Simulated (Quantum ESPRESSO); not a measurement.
# Collinear magnetic orders of NiPSe3 with Quantum ESPRESSO, part 3 of 3

Wanted: the moments of NiPSe3 and the energy of each order that was tried.

Quantum ESPRESSO 7.5; PBE with U = 6 eV on Ni d (ortho-atomic projectors); plane waves with GBRV 1.5 PBE potentials, no spin-orbit coupling.

So far, absolute magnetization (μB): step 2 (run 1 (ferro ++)) 4.13; step 4 (run 3, typed as antiferro +−) 3.53.

## (5) Run 4 (antiferro q=(0,1/2,0) +−−+)

This order needs a doubled cell of 20 atoms.

pw.in reads:

```
&CONTROL
  calculation = 'scf'
  prefix = 'pwscf'
  outdir = './tmp'
  pseudo_dir = './pseudo'
  disk_io = 'nowf'
/
&SYSTEM
  ibrav = 0
  celldm(1) = 8
  nat = 20
  ntyp = 4
  ecutwfc = 40
  ecutrho = 280
  nbnd = 105
  occupations = 'smearing'
  smearing = 'fd'
  degauss = 0.00734986
  nspin = 2
  starting_magnetization(1) = 0.1111
  starting_magnetization(2) = -0.1111
  starting_magnetization(3) = 0
  starting_magnetization(4) = 0
/
&ELECTRONS
  conv_thr = 4d-08
  electron_maxstep = 150
  mixing_beta = 0.3
/
ATOMIC_SPECIES
Ni1    58.6934 ni_pbe_v1.4.uspp.F.UPF
Ni2    58.6934 ni_pbe_v1.4.uspp.F.UPF
P      30.9738 p_pbe_v1.5.uspp.F.UPF
Se     78.9710 se_pbe_v1.uspp.F.UPF
CELL_PARAMETERS alat
   0.7275873130345   -1.2610132980997    0.0000000000000
   1.4551746260690    2.5220265961994    0.0000000000000
  -0.4836572129840    0.0000000000000    1.5644662278394
ATOMIC_POSITIONS crystal
Ni1     0.3333510000    0.3333245000    0.0000000000
Ni2     0.3333510000    0.8333245000    0.0000000000
Ni2     0.6666490000    0.1666755000    0.0000000000
Ni1     0.6666490000    0.6666755000    0.0000000000
P       0.9435870000    0.4717935000    0.8307960000
P       0.9435870000    0.9717935000    0.8307960000
P       0.0564130000    0.0282065000    0.1692040000
P       0.0564130000    0.5282065000    0.1692040000
Se      0.2815500000    0.1407750000    0.7688510000
Se      0.2815500000    0.6407750000    0.7688510000
Se      0.7184500000    0.3592250000    0.2311490000
Se      0.7184500000    0.8592250000    0.2311490000
Se      0.9227560000    0.2822270000    0.7689520000
Se      0.9227560000    0.7822270000    0.7689520000
Se      0.5644540000    0.4613780000    0.7689520000
Se      0.5644540000    0.9613780000    0.7689520000
Se      0.0772440000    0.2177730000    0.2310480000
Se      0.0772440000    0.7177730000    0.2310480000
Se      0.4355460000    0.0386220000    0.2310480000
Se      0.4355460000    0.5386220000    0.2310480000
K_POINTS automatic
6 3 4 0 0 0
HUBBARD {ortho-atomic}
U Ni1-3d 6.0000
U Ni2-3d 6.0000
```

On the command line:

```bash
$ OMP_NUM_THREADS=1 mpirun -n 8 pw.x -nk 8 -in pw.in > pw.out
```

Log:

```text
     [... lines left out ...]
Program PWSCF v.7.5 starts
     [... lines left out ...]
     number of atoms/cell      =           20
     [... lines left out ...]
     number of electrons       =       164.00
     number of Kohn-Sham states=          105
     kinetic-energy cutoff     =      40.0000  Ry
     charge density cutoff     =     280.0000  Ry
     scf convergence threshold =      4.0E-08
     [... lines left out ...]
      2 Sym. Ops., with inversion, found
     [... lines left out ...]
     number of k points=    38  Fermi-Dirac smearing, width (Ry)=  0.0073
     [... lines left out ...]
     iteration # 24     ecut=    40.00 Ry     beta= 0.30
     [... lines left out ...]
     Magnetic moment per site  (integrated on atomic sphere of radius R)
     atom   1 (R=0.244)  charge= 16.5428  magn=  1.4250
     atom   2 (R=0.244)  charge= 16.5431  magn= -1.4250
     atom   3 (R=0.244)  charge= 16.5431  magn= -1.4250
     atom   4 (R=0.244)  charge= 16.5428  magn=  1.4250
     atom   5 (R=0.218)  charge=  2.5210  magn= -0.0007
     atom   6 (R=0.218)  charge=  2.5204  magn=  0.0007
     atom   7 (R=0.218)  charge=  2.5204  magn=  0.0007
     atom   8 (R=0.218)  charge=  2.5210  magn= -0.0007
     atom   9 (R=0.219)  charge=  3.0024  magn=  0.0014
     atom  10 (R=0.219)  charge=  3.0025  magn= -0.0014
     atom  11 (R=0.219)  charge=  3.0025  magn= -0.0014
     atom  12 (R=0.219)  charge=  3.0024  magn=  0.0014
     atom  13 (R=0.219)  charge=  3.0015  magn= -0.0019
     atom  14 (R=0.219)  charge=  3.0014  magn=  0.0019
     atom  15 (R=0.219)  charge=  3.0012  magn=  0.0777
     atom  16 (R=0.219)  charge=  3.0013  magn= -0.0777
     atom  17 (R=0.219)  charge=  3.0014  magn=  0.0019
     atom  18 (R=0.219)  charge=  3.0015  magn= -0.0019
     atom  19 (R=0.219)  charge=  3.0013  magn= -0.0777
     atom  20 (R=0.219)  charge=  3.0012  magn=  0.0777
     [... lines left out ...]
     Tr[ns(  1)] (up, down, total) =   4.94031  3.53023  8.47055
     [... lines left out ...]
     Tr[ns(  2)] (up, down, total) =   3.53028  4.94031  8.47059
     [... lines left out ...]
     Tr[ns(  3)] (up, down, total) =   3.53028  4.94031  8.47059
     [... lines left out ...]
     Tr[ns(  4)] (up, down, total) =   4.94031  3.53023  8.47055
     [... lines left out ...]
     the Fermi energy is     7.1778 ev
!    total energy              =   -1957.99763849 Ry
     estimated scf accuracy    <       0.00000002 Ry
     smearing contrib. (-TS)   =      -0.00080136 Ry
     [... lines left out ...]
     total magnetization       =     0.00 Bohr mag/cell
     absolute magnetization    =     7.44 Bohr mag/cell
     convergence has been achieved in  24 iterations
```

Elapsed: 34 min, on 8 MPI ranks of Arm Neoverse N1, shared host; peak memory 5.1 GiB.

This step gave:

- smearing term TS: 0.01090 eV
- magnetization: 0 μB
- absolute magnetization: 7.439 μB
- final state: antiferromagnetic
- largest moment: 1.425 μB

## (6) Energies of the orders

An order is kept where moments of 0.15 μB or more survive with the typed signs; meshes match where a doubled cell samples the same k points as the first cell.

Orders:

```
                     start        final state  typed order kept  energy over the lowest (meV a seeded atom)  largest site moment (μB)  net moment (μB a cell of the first run)  mesh matched  CPU time (s)
                  ferro ++      ferromagnetic               yes                                       47.57                      1.43                                    3.984           yes          3412
antiferro q=(0,1/2,0) +-+-  antiferromagnetic               yes                                           0                     1.393                                        0           yes         13765
              antiferro +-  antiferromagnetic               yes                                       9.297                     1.399                                        0           yes          3057
antiferro q=(0,1/2,0) +--+  antiferromagnetic               yes                                       47.48                     1.425                                        0           yes         16353
```

## (7) Occupations of the corrected shells in the lowest state

Occupations of the Hubbard shells:

```
block  type  shell  spin  electrons             occupation numbers
    1   Ni1     3d    up      4.935  0.985 0.985 0.988 0.988 0.990
    1   Ni1     3d  down      3.554  0.306 0.311 0.977 0.977 0.983
    2   Ni2     3d    up      3.554  0.306 0.311 0.977 0.977 0.983
    2   Ni2     3d  down      4.935  0.985 0.985 0.988 0.988 0.990
    3   Ni1     3d    up      4.935  0.985 0.985 0.988 0.988 0.990
    3   Ni1     3d  down      3.554  0.306 0.311 0.977 0.977 0.983
    4   Ni2     3d    up      3.554  0.306 0.311 0.977 0.977 0.983
    4   Ni2     3d  down      4.935  0.985 0.985 0.988 0.988 0.990
```

## (8) Results

```json
{
  "lowest state found": "antiferromagnetic (from antiferro q=(0,1/2,0) +-+-)",
  "largest site moment": "1.39 μB",
  "next state with moments": "antiferromagnetic, 9.30 meV a seeded atom higher"
}
```

What this shows: This is the lowest of 4 collinear or spinless starts, no proof of the ground state. Energies are free energies at an electronic temperature of 1160 K, which lowers moments and differences where the moments are itinerant.

[Logs and program files are shortened in this print: banners, set-up blocks, solver, clock and traceback lines can be left out without a mark of their own.]

[Logs are printed without paths, hosts, clocks, repeated set-up lines and the standing remarks that a program may print on its own settings, such as how far it seeks lower states.]

[Hosts, paths, dates, database ids (printed as entryN), source tags and the programs' standing remarks are cut or masked in the printed files.]

[Where a cell is said to come from a database of computed structures, the database is the Materials Project.]
